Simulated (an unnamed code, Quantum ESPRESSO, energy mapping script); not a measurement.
# VOF2 monolayer: energy mapping under PBE+U (3.52 eV), QE, GBRV, part 2 of 2

Aim: the exchange couplings of VOF2 monolayer from the energies of a few collinear orders, and the ordering temperature that they give.

PBE with U = 3.52 eV on V d, ortho-atomic projectors; plane waves, U on orthogonalised atomic orbitals unless named otherwise, collinear spin, no spin–orbit coupling.

So far. Step 3 (Order 1: parallel, cell A of 8 atoms): The run ends ferromagnetic.

**4. Run 2 (compensated +−; cell A, 8 atoms)**

Level of this step: PBE with U = 3.52 eV on V d, ortho-atomic projectors, GBRV potentials (Quantum ESPRESSO).

This order reverses 2 of the 2 neighbours at 3.10 Å and 0 of the 2 neighbours at 3.63 Å, counted for an average magnetic atom.

The input, pw.in:

```
&control
  calculation = 'scf'
  prefix = 'pw'
  outdir = './tmp/'
  pseudo_dir = './pseudo/'
  verbosity = 'low'
/
&system
  ibrav = 0
  nat = 8
  ntyp = 4
  ecutwfc = 45
  ecutrho = 360
  nbnd = 46
  occupations = 'smearing'
  smearing = 'fd'
  degauss = 0.00367493
  nspin = 2
  starting_magnetization(1) = 0.1538
  starting_magnetization(2) = -0.1538
/
&electrons
  conv_thr = 2.0e-08
  electron_maxstep = 120
  mixing_beta = 0.3
  mixing_mode = 'plain'
/
ATOMIC_SPECIES
  V1 50.9415 V.upf
  V2 50.9415 V.upf
  O 15.9990 O.upf
  F 18.9984 F.upf
CELL_PARAMETERS angstrom
  6.20576600 0.00000000 0.00000000
  0.00000000 3.63321200 0.00000000
  0.00000000 0.00000000 17.50976300
ATOMIC_POSITIONS crystal
  V1 0.25993900 0.50000000 0.50000000
  V2 0.75993900 0.50000000 0.50000000
  O 0.25993900 0.00000000 0.50000000
  O 0.75993900 0.00000000 0.50000000
  F 0.00993900 0.50000000 0.57166800
  F 0.50993900 0.50000000 0.57166800
  F 0.00993900 0.50000000 0.42833200
  F 0.50993900 0.50000000 0.42833200
K_POINTS automatic
  4 7 1 0 0 0
HUBBARD {ortho-atomic}
U V1-3d 3.52
U V2-3d 3.52
```

Command:

```
$ OMP_NUM_THREADS=1 mpirun -n 4 pw.x -nk 4 -in pw.in > pw.out
```

The program printed:

```text
[banner, memory and clock lines left out]
Program PWSCF v.7.5 starts
[...]
unit-cell volume          =    2664.1766 (a.u.)^3
     number of atoms/cell      =            8
[...]
number of electrons       =        66.00
     number of Kohn-Sham states=           46
     kinetic-energy cutoff     =      45.0000  Ry
     charge density cutoff     =     360.0000  Ry
     scf convergence threshold =      2.0E-08
[...]
Exchange-correlation=  SLA  PW   PBX  PBC
[...]
Hubbard projectors: ortho-atomic
     Hubbard parameters of DFT+U (Dudarev formulation) in eV:
[...]
atomic species   magnetization
[...]
4 Sym. Ops. (no inversion) found
[...]
number of k points=    12  Fermi-Dirac smearing, width (Ry)=  0.0037
[...]
Number of occupied Hubbard levels =    6.0000
     Atomic wfc used for Hubbard projectors are orthogonalized
[...]
iteration #  1     ecut=    45.00 Ry     beta= 0.30
[...]
Number of occupied Hubbard levels =    4.1330
[...]
total energy              =    -548.59954014 Ry
     estimated scf accuracy    <       3.09605659 Ry
     total magnetization       =    -0.00 Bohr mag/cell
     absolute magnetization    =     2.66 Bohr mag/cell
     iteration #  2     ecut=    45.00 Ry     beta= 0.30
[...]
total energy              =    -548.98467808 Ry
     estimated scf accuracy    <       1.69268342 Ry
     total magnetization       =     0.00 Bohr mag/cell
     absolute magnetization    =     4.77 Bohr mag/cell
     iteration #  3     ecut=    45.00 Ry     beta= 0.30
[...]
total energy              =    -549.25327139 Ry
     estimated scf accuracy    <       0.34522071 Ry
     total magnetization       =    -0.00 Bohr mag/cell
     absolute magnetization    =     2.92 Bohr mag/cell
[...]
total energy              =    -549.29937012 Ry
[...]
iteration # 22     ecut=    45.00 Ry     beta= 0.30
[...]
total energy              =    -549.29937015 Ry
     estimated scf accuracy    <       0.00000002 Ry
     total magnetization       =     0.00 Bohr mag/cell
     absolute magnetization    =     3.66 Bohr mag/cell
     iteration # 23     ecut=    45.00 Ry     beta= 0.30
[...]
Magnetic moment per site  (integrated on atomic sphere of radius R)
     atom   1 (R=0.121)  charge=  9.1676  magn=  1.0376
     atom   2 (R=0.121)  charge=  9.1676  magn= -1.0376
[...]
eigenvalues:
[...]
eigenvectors (columns):
[...]
occupation matrix ns (before diag.):
[...]
------------------------ ATOM    2 ------------------------
     Tr[ns(  2)] (up, down, total) =   0.82760  2.26432  3.09192
     Atomic magnetic moment for atom   2 =  -1.43672
     SPIN  1
     eigenvalues:
[...]
eigenvectors (columns):
[...]
occupation matrix ns (before diag.):
[...]
SPIN  2
     eigenvalues:
[...]
eigenvectors (columns):
[...]
occupation matrix ns (before diag.):
[...]
-0.025  0.000  0.000  0.338 -0.000
       0.000  0.000  0.000 -0.000  0.606
     Number of occupied Hubbard levels =    6.1839
 ------ SPIN UP ------------
          k = 0.0000 0.0000 0.0000 ( 13641 PWs)   bands (ev):
   -70.3439 -68.8523 -44.2733 -44.2180 -43.9253 -42.9739 -42.7177 -42.3267
   -27.2565 -26.8627 -26.8346 -26.6965 -21.9510 -21.4143  -9.9248  -9.8896
    -9.6555  -9.1563  -9.0785  -8.4604  -8.3774  -8.3387  -8.1938  -8.0314
[...]
-0.4016  -0.3773   2.0695   2.4690   2.8787   4.0781
          k = 0.0000 0.2440 0.0000 ( 13607 PWs)   bands (ev):
[...]
-0.3751   0.2379   2.3973   2.6879   3.1525   4.2948
          k = 0.0000 0.4880 0.0000 ( 13581 PWs)   bands (ev):
[...]
0.3029   1.3428   3.2126   3.3346   3.9338   4.9359
[...]
k =-0.5000 0.0000 0.0000 ( 13526 PWs)   bands (ev):
[...]
k =-0.5000 0.2440 0.0000 ( 13558 PWs)   bands (ev):
[...]
k =-0.5000 0.4880 0.0000 ( 13568 PWs)   bands (ev):
[...]
------ SPIN DOWN ----------
[...]
k = 0.2500 0.4880 0.0000 ( 13578 PWs)   bands (ev):
[...]
k = 0.2500 0.7320 0.0000 ( 13572 PWs)   bands (ev):
[...]
k =-0.5000 0.4880 0.0000 ( 13568 PWs)   bands (ev):
[...]
0.5590   1.2506   4.0314   4.0547   4.3019   4.3109
          k =-0.5000 0.7320 0.0000 ( 13544 PWs)   bands (ev):
[...]
-8.8808  -8.4737  -7.6820  -7.6664  -6.5922  -6.3916  -6.3458  -6.2951
    -3.8561  -2.5156  -2.3225  -1.4737  -1.4677  -0.6243  -0.2235  -0.0056
     1.1763   1.8590   5.1318   5.1417   5.3618   5.3844
     the Fermi energy is    -3.9637 ev
!    total energy              =    -549.29937015 Ry
     estimated scf accuracy    <          2.2E-09 Ry
     smearing contrib. (-TS)   =      -0.00542749 Ry
     internal energy E=F+TS    =    -549.29394266 Ry
     The total energy is F=E-TS. E is the sum of the following terms:
     one-electron contribution =   -2796.65622404 Ry
     hartree contribution      =    1402.85844376 Ry
     xc contribution           =     -90.82670430 Ry
     ewald contribution        =     934.88249093 Ry
     Hubbard energy            =       0.44805100 Ry
     total magnetization       =     0.00 Bohr mag/cell
     absolute magnetization    =     3.66 Bohr mag/cell
     convergence has been achieved in  23 iterations
```

Spin moment in the sphere by atom:

| atom | spin moment in the sphere (μB) |
| --- | --- |
| V1 | 1.04 |
| V2 | -1.04 |
| O3 | -0.32 |
| O4 | 0.32 |
| F5 | 0.00 |
| F6 | 0.00 |
| F7 | 0.00 |
| F8 | 0.00 |

The run ends antiferromagnetic, 669.83 meV a magnetic atom above the parallel order of its cell, a difference that unlike orbital or electronic states can set, not exchange alone (energies taken at zero occupation width, not the printed F).

**5. Order 3: parallel, cell B of 8 atoms**

A new cell needs its own zero of energy.

This run holds the same structure in another cell (a 6.206 → 4.778 Å, b 3.633 → 7.266 Å, γ 90.0 → 40.5°).

The input, pw.in:

```
&control
  calculation = 'scf'
  prefix = 'pw'
  outdir = './tmp/'
  pseudo_dir = './pseudo/'
  verbosity = 'low'
/
&system
  ibrav = 0
  nat = 8
  ntyp = 3
  ecutwfc = 45
  ecutrho = 360
  nbnd = 48
  occupations = 'smearing'
  smearing = 'fd'
  degauss = 0.00367493
  nspin = 2
  starting_magnetization(1) = 0.1538
/
&electrons
  conv_thr = 2.0e-08
  electron_maxstep = 120
  mixing_beta = 0.3
  mixing_mode = 'plain'
/
ATOMIC_SPECIES
  V 50.9415 V.upf
  O 15.9990 O.upf
  F 18.9984 F.upf
CELL_PARAMETERS angstrom
  3.10288300 3.63321200 0.00000000
  0.00000000 7.26642400 0.00000000
  0.00000000 0.00000000 17.50976300
ATOMIC_POSITIONS crystal
  V 0.51987800 0.99006100 0.50000000
  V 0.51987800 0.49006100 0.50000000
  O 0.51987800 0.74006100 0.50000000
  O 0.51987800 0.24006100 0.50000000
  F 0.01987800 0.24006100 0.57166800
  F 0.01987800 0.74006100 0.57166800
  F 0.01987800 0.24006100 0.42833200
  F 0.01987800 0.74006100 0.42833200
K_POINTS automatic
  10 5 1 0 0 0
HUBBARD {ortho-atomic}
U V-3d 3.52
```

The program printed:

```text
[banner, memory and clock lines left out]
Program PWSCF v.7.5 starts
[...]
unit-cell volume          =    2664.1766 (a.u.)^3
     number of atoms/cell      =            8
[...]
number of electrons       =        66.00
     number of Kohn-Sham states=           48
     kinetic-energy cutoff     =      45.0000  Ry
     charge density cutoff     =     360.0000  Ry
[...]
The total energy is F=E-TS. E is the sum of the following terms:
     one-electron contribution =   -2795.93484434 Ry
     hartree contribution      =    1402.05879646 Ry
     xc contribution           =     -90.79916382 Ry
     ewald contribution        =     934.88249093 Ry
     Hubbard energy            =       0.39751221 Ry
     total magnetization       =     2.00 Bohr mag/cell
     absolute magnetization    =     2.76 Bohr mag/cell
     convergence has been achieved in  17 iterations
[key lines of the parts left out:]
!    total energy              =    -549.39520857 Ry
the Fermi energy is    -4.7003 ev
```

Hardware: 4 MPI ranks.

The run ends ferromagnetic. For each magnetic atom its energy differs from the parallel run of the first cell by -0.61 meV, an error that one common reference would have brought in.

**6. Run 4 (compensated +−; cell B, 8 atoms)**

This order reverses 2 of the 2 neighbours at 3.10 Å and 2 of the 2 neighbours at 3.63 Å, counted for an average magnetic atom.

pw.in: that of step 5 with these lines changed.

```diff
@@ -10,6 +10,6 @@
   nat = 8
-  ntyp = 3
+  ntyp = 4
   ecutwfc = 45
   ecutrho = 360
-  nbnd = 48
+  nbnd = 46
   occupations = 'smearing'
@@ -19,2 +19,3 @@
   starting_magnetization(1) = 0.1538
+  starting_magnetization(2) = -0.1538
 /
@@ -27,3 +28,4 @@
 ATOMIC_SPECIES
-  V 50.9415 V.upf
+  V1 50.9415 V.upf
+  V2 50.9415 V.upf
   O 15.9990 O.upf
@@ -35,4 +37,4 @@
 ATOMIC_POSITIONS crystal
-  V 0.51987800 0.99006100 0.50000000
-  V 0.51987800 0.49006100 0.50000000
+  V1 0.51987800 0.99006100 0.50000000
+  V2 0.51987800 0.49006100 0.50000000
   O 0.51987800 0.74006100 0.50000000
@@ -46,2 +48,3 @@
 HUBBARD {ortho-atomic}
-U V-3d 3.52
+U V1-3d 3.52
+U V2-3d 3.52
```

The program printed:

```text
[banner, memory and clock lines left out]
Program PWSCF v.7.5 starts
[...]
unit-cell volume          =    2664.1766 (a.u.)^3
     number of atoms/cell      =            8
[...]
number of electrons       =        66.00
     number of Kohn-Sham states=           46
     kinetic-energy cutoff     =      45.0000  Ry
     charge density cutoff     =     360.0000  Ry
[...]
The total energy is F=E-TS. E is the sum of the following terms:
     one-electron contribution =   -2795.90575741 Ry
     hartree contribution      =    1402.02574440 Ry
     xc contribution           =     -90.79398264 Ry
     ewald contribution        =     934.88249093 Ry
     Hubbard energy            =       0.39757201 Ry
     total magnetization       =     0.00 Bohr mag/cell
     absolute magnetization    =     2.44 Bohr mag/cell
     convergence has been achieved in  14 iterations
[key lines of the parts left out:]
!    total energy              =    -549.39393271 Ry
the Fermi energy is    -4.5544 ev
```

The run ends antiferromagnetic, 8.68 meV a magnetic atom above the parallel order of its cell, a difference that unlike orbital or electronic states can set, not exchange alone.

**7. Parallel start in cell C (8 atoms)**

A new cell needs its own zero of energy.

This run holds the same structure in another cell (a 4.778 → 3.103 Å, γ 40.5 → 90.0°).

The input, pw.in:

```
&control
  calculation = 'scf'
  prefix = 'pw'
  outdir = './tmp/'
  pseudo_dir = './pseudo/'
  verbosity = 'low'
/
&system
  ibrav = 0
  nat = 8
  ntyp = 3
  ecutwfc = 45
  ecutrho = 360
  nbnd = 48
  occupations = 'smearing'
  smearing = 'fd'
  degauss = 0.00367493
  nspin = 2
  starting_magnetization(1) = 0.1538
/
&electrons
  conv_thr = 2.0e-08
  electron_maxstep = 120
  mixing_beta = 0.3
  mixing_mode = 'plain'
/
ATOMIC_SPECIES
  V 50.9415 V.upf
  O 15.9990 O.upf
  F 18.9984 F.upf
CELL_PARAMETERS angstrom
  3.10288300 0.00000000 0.00000000
  0.00000000 7.26642400 0.00000000
  0.00000000 0.00000000 17.50976300
ATOMIC_POSITIONS crystal
  V 0.51987800 0.25000000 0.50000000
  V 0.51987800 0.75000000 0.50000000
  O 0.51987800 0.00000000 0.50000000
  O 0.51987800 0.50000000 0.50000000
  F 0.01987800 0.25000000 0.57166800
  F 0.01987800 0.75000000 0.57166800
  F 0.01987800 0.25000000 0.42833200
  F 0.01987800 0.75000000 0.42833200
K_POINTS automatic
  8 4 1 0 0 0
HUBBARD {ortho-atomic}
U V-3d 3.52
```

The program printed:

```text
[banner, memory and clock lines left out]
Program PWSCF v.7.5 starts
[...]
unit-cell volume          =    2664.1766 (a.u.)^3
     number of atoms/cell      =            8
[...]
number of electrons       =        66.00
     number of Kohn-Sham states=           48
     kinetic-energy cutoff     =      45.0000  Ry
     charge density cutoff     =     360.0000  Ry
[...]
The total energy is F=E-TS. E is the sum of the following terms:
     one-electron contribution =   -2795.93499064 Ry
     hartree contribution      =    1402.05882384 Ry
     xc contribution           =     -90.79902455 Ry
     ewald contribution        =     934.88249093 Ry
     Hubbard energy            =       0.39752165 Ry
     total magnetization       =     2.00 Bohr mag/cell
     absolute magnetization    =     2.76 Bohr mag/cell
     convergence has been achieved in  17 iterations
[key lines of the parts left out:]
!    total energy              =    -549.39517880 Ry
the Fermi energy is    -4.6993 ev
```

The run ends ferromagnetic. For each magnetic atom its energy differs from the parallel run of the first cell by -0.40 meV, an error that one common reference would have brought in.

**8. Run 6 (compensated +−; cell C, 8 atoms)**

This order reverses 0 of the 2 neighbours at 3.10 Å and 2 of the 2 neighbours at 3.63 Å, counted for an average magnetic atom.

pw.in: that of step 7 with these lines changed.

```diff
@@ -10,6 +10,6 @@
   nat = 8
-  ntyp = 3
+  ntyp = 4
   ecutwfc = 45
   ecutrho = 360
-  nbnd = 48
+  nbnd = 46
   occupations = 'smearing'
@@ -19,2 +19,3 @@
   starting_magnetization(1) = 0.1538
+  starting_magnetization(2) = -0.1538
 /
@@ -27,3 +28,4 @@
 ATOMIC_SPECIES
-  V 50.9415 V.upf
+  V1 50.9415 V.upf
+  V2 50.9415 V.upf
   O 15.9990 O.upf
@@ -35,4 +37,4 @@
 ATOMIC_POSITIONS crystal
-  V 0.51987800 0.25000000 0.50000000
-  V 0.51987800 0.75000000 0.50000000
+  V1 0.51987800 0.25000000 0.50000000
+  V2 0.51987800 0.75000000 0.50000000
   O 0.51987800 0.00000000 0.50000000
@@ -46,2 +48,3 @@
 HUBBARD {ortho-atomic}
-U V-3d 3.52
+U V1-3d 3.52
+U V2-3d 3.52
```

The program printed:

```text
[banner, memory and clock lines left out]
Program PWSCF v.7.5 starts
[...]
unit-cell volume          =    2664.1766 (a.u.)^3
     number of atoms/cell      =            8
[...]
number of electrons       =        66.00
     number of Kohn-Sham states=           46
     kinetic-energy cutoff     =      45.0000  Ry
     charge density cutoff     =     360.0000  Ry
[...]
The total energy is F=E-TS. E is the sum of the following terms:
     one-electron contribution =   -2795.91842846 Ry
     hartree contribution      =    1402.03743176 Ry
     xc contribution           =     -90.79390447 Ry
     ewald contribution        =     934.88249093 Ry
     Hubbard energy            =       0.39757372 Ry
     total magnetization       =    -0.00 Bohr mag/cell
     absolute magnetization    =     2.45 Bohr mag/cell
     convergence has been achieved in  14 iterations
[key lines of the parts left out:]
!    total energy              =    -549.39483653 Ry
the Fermi energy is    -4.5409 ev
```

The run ends antiferromagnetic, 2.33 meV a magnetic atom above the parallel order of its cell, a difference that unlike orbital or electronic states can set, not exchange alone.

**9. Run 7 (parallel; cell D, 12 atoms)**

The parallel order again, as the reference for this cell.

The input, pw.in:

```
&control
  calculation = 'scf'
  prefix = 'pw'
  outdir = './tmp/'
  pseudo_dir = './pseudo/'
  verbosity = 'low'
/
&system
  ibrav = 0
  nat = 12
  ntyp = 3
  ecutwfc = 45
  ecutrho = 360
  nbnd = 70
  occupations = 'smearing'
  smearing = 'fd'
  degauss = 0.00367493
  nspin = 2
  starting_magnetization(1) = 0.1538
/
&electrons
  conv_thr = 3.0e-08
  electron_maxstep = 120
  mixing_beta = 0.3
  mixing_mode = 'plain'
/
ATOMIC_SPECIES
  V 50.9415 V.upf
  O 15.9990 O.upf
  F 18.9984 F.upf
CELL_PARAMETERS angstrom
  3.10288300 3.63321200 0.00000000
  0.00000000 10.89963600 0.00000000
  0.00000000 0.00000000 17.50976300
ATOMIC_POSITIONS crystal
  V 0.51987800 0.99337400 0.50000000
  V 0.51987800 0.32670733 0.50000000
  V 0.51987800 0.66004067 0.50000000
  O 0.51987800 0.82670733 0.50000000
  O 0.51987800 0.16004067 0.50000000
  O 0.51987800 0.49337400 0.50000000
  F 0.01987800 0.16004067 0.57166800
  F 0.01987800 0.49337400 0.57166800
  F 0.01987800 0.82670733 0.57166800
  F 0.01987800 0.16004067 0.42833200
  F 0.01987800 0.49337400 0.42833200
  F 0.01987800 0.82670733 0.42833200
K_POINTS automatic
  8 4 1 0 0 0
HUBBARD {ortho-atomic}
U V-3d 3.52
```

The program printed:

```text
Program PWSCF v.7.5 starts
[...]
unit-cell volume          =    3996.2649 (a.u.)^3
     number of atoms/cell      =           12
[...]
number of electrons       =        99.00
     number of Kohn-Sham states=           70
     kinetic-energy cutoff     =      45.0000  Ry
     charge density cutoff     =     360.0000  Ry
     scf convergence threshold =      3.0E-08
[...]
Exchange-correlation=  SLA  PW   PBX  PBC
[...]
total energy              =    -824.09281874 Ry
     estimated scf accuracy    <       0.00000095 Ry
     total magnetization       =     3.00 Bohr mag/cell
     absolute magnetization    =     4.15 Bohr mag/cell
     iteration # 18     ecut=    45.00 Ry     beta= 0.30
[...]
total energy              =    -824.09281913 Ry
     estimated scf accuracy    <       0.00000031 Ry
     total magnetization       =     3.00 Bohr mag/cell
     absolute magnetization    =     4.15 Bohr mag/cell
     iteration # 19     ecut=    45.00 Ry     beta= 0.30
```

Hardware: 4 MPI ranks.

The run was stopped unfinished when the time set aside for it ran out, so what it printed is not taken as a result.

**10. From energies to couplings**

Each energy difference is a sum of couplings weighted by the pairs that the order reverses. A few near shells are fitted to the differences by least squares. Energies are those extrapolated to zero occupation width, not the free energies F.

Energies from the parallel order of the same cell:

| order | atoms | energy (meV a magnetic atom) | moments (μB) | moments kept as typed | opposed neighbours at 3.10, 3.63 Å |
| --- | --- | --- | --- | --- | --- |
| parallel in cell A | 8 | 0.00 | 0.86 | yes | 0, 0 |
| compensated +− in cell A | 8 | 669.83 | 1.04 | yes | 2, 0 |
| parallel in cell B | 8 | 0.00 | 0.86 | yes | 0, 0 |
| compensated +− in cell B | 8 | 8.68 | 0.84 | yes | 2, 2 |
| parallel in cell C | 8 | 0.00 | 0.86 | yes | 0, 0 |
| compensated +− in cell C | 8 | 2.33 | 0.85 | yes | 0, 2 |

Couplings from the energies, with E = −Σ J e·e over ordered pairs:

| pair | distance (Å) | neighbours | J (meV) |
| --- | --- | --- | --- |
| V–V | 3.10 | 2 | 112 |
| V–V | 3.63 | 2 | -54.7 |

**11. Outcome**

```yaml
couplings: not to be trusted
```

**Reading.** The warning signs here (some orders are gapless and others have a gap; open shells started apart) can come from unlike orbital states, and these open shells were not started from one set of occupation matrices, so the fitted couplings are not taken as the crystal's.

1 further run of the session is left out of this account and of its counts and ranges: runs hit by known faults of a program or its files, repeats, responses too ill-conditioned to give a U, cells squeezed past sense, harmless faults, or fits whose shells could not be counted again from the structure.

[Logs and program files are shortened in this print: banners, set-up blocks, solver, clock and traceback lines can be left out without a mark of their own.]

[Logs are printed without paths, hosts, clocks, repeated set-up lines and the standing remarks that a program may print on its own settings, such as how far it seeks lower states.]

[Hosts, paths, dates, database ids (printed as entryN), source tags and the programs' standing remarks are cut or masked in the printed files.]

[Where a cell is said to come from a database of computed structures, the database is the Materials Project.]
